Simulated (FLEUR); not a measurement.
Records of electronic-structure calculations.

```xyz
3
Lattice="3.863 0.000 0.000 -1.932 3.346 0.000 0.000 0.000 6.200" Properties=species:S:1:pos:R:3 pbc="T T T" subject="CrTe2: which magnetic order is lowest" method="PBEsol; all-electron FLAPW, Dirac cores, scalar-relativistic bands" program="FLEUR MaX-R8.1" settings_of_one_run="kmax 3.6 1/bohr, gmax 10.8 1/bohr, muffin tin radii Cr: 2.5, Te: 2.5 bohr, lmax Cr: [10, 8], Te: [10, 8], hist occupations, smearing width 0.03 eV, mixer Anderson, mixing 0.05, max iterations 130, stop 2.00e-5 me/bohr³, collinear spin, 6×6×6 k-mesh, mesh matched on, starting moments 3 0 0 μB" cost="4 runs, 16 min in all on 4 MPI ranks of Arm Neoverse V1, shared host (the runs of this entry)" notes="The run is spin-polarised, with a total moment of 2.46 μB a cell. Only 4 starts were tried; other patterns of signs, canted and longer-period orders were not." lowest_state_found="ferromagnetic (initial ferro +)" largest_site_spin_moment="2.80 μB" next_finished_state="antiferromagnetic, 65.9 meV a seeded atom higher" energy_gained_by_spin_polarisation="867 meV a seeded atom"
Cr    0.000    0.000    3.100
Te    0.000    2.230    1.563
Te    1.932    1.115    4.636
```

[Logs and program files are shortened in this print: banners, set-up blocks, solver, clock and traceback lines can be left out without a mark of their own.]

[Logs are printed without paths, hosts, clocks, repeated set-up lines and the standing remarks that a program may print on its own settings, such as how far it seeks lower states.]

[Hosts, paths, dates, database ids (printed as entryN), source tags and the programs' standing remarks are cut or masked in the printed files.]

[Where a cell is said to come from a database of computed structures, the database is the Materials Project.]
